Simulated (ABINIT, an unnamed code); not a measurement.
Planning a run of the unnamed code on Mg3ZnO4 (Pm-3m). The input:

```yaml
crystal:
  lattice:
    - [4.28007775, 0.0, 0.0]
    - [0.0, 4.28007775, 0.0]
    - [0.0, 0.0, 4.28007775]
  atoms:
    - { symbol: Mg, position: [0.0, 0.5, 0.5] }
    - { symbol: Mg, position: [0.5, 0.0, 0.5] }
    - { symbol: Mg, position: [0.5, 0.5, 0.0] }
    - { symbol: Zn, position: [0.0, 0.0, 0.0] }
    - { symbol: O, position: [0.5, 0.0, 0.0] }
    - { symbol: O, position: [0.5, 0.5, 0.5] }
    - { symbol: O, position: [0.0, 0.0, 0.5] }
    - { symbol: O, position: [0.0, 0.5, 0.0] }
kpoints:
  mp_grid: { grid: [6, 6, 6] }
hamiltonian:
  xc: pbesol
scf:
  occupations: { method: fixed }
dielectric: {}
```

```sh
dft run input.yaml --threads 4 --pin off --max-ram 7372MiB --backend cpu --events-out ev --progress --plain --runs-dir out
```

Question: Estimate wall time and host memory on 4 threads of Arm Neoverse V1, shared host.

It took 25 s; on shared hardware allow 12 s to 50 s. Peak host memory was 0.78 GiB.

[Paths, hosts, dates, memory and timing lines, banners, echoed tables and standing remarks are left out of the program output.]

[Logs are printed without paths, hosts, clocks, repeated set-up lines and the standing remarks that a program may print on its own settings, such as how far it seeks lower states.]

[Runs of the session that timed out or met a known fault of the program may be left out.]

[Hosts, paths, dates, database ids (printed as entryN), source tags and the programs' standing remarks are cut or masked in the printed files.]

[G0W0 gaps are taken among the corrected bands and points alone; a level outside them can change the order at an edge.]

[Where the unnamed code stands beside ABINIT at settings called matched, ABINIT's density can come from a denser mesh and the files from another edition; pairs whose starting gaps differed by over 0.03 eV were left out, so agreement reads better than it is.]
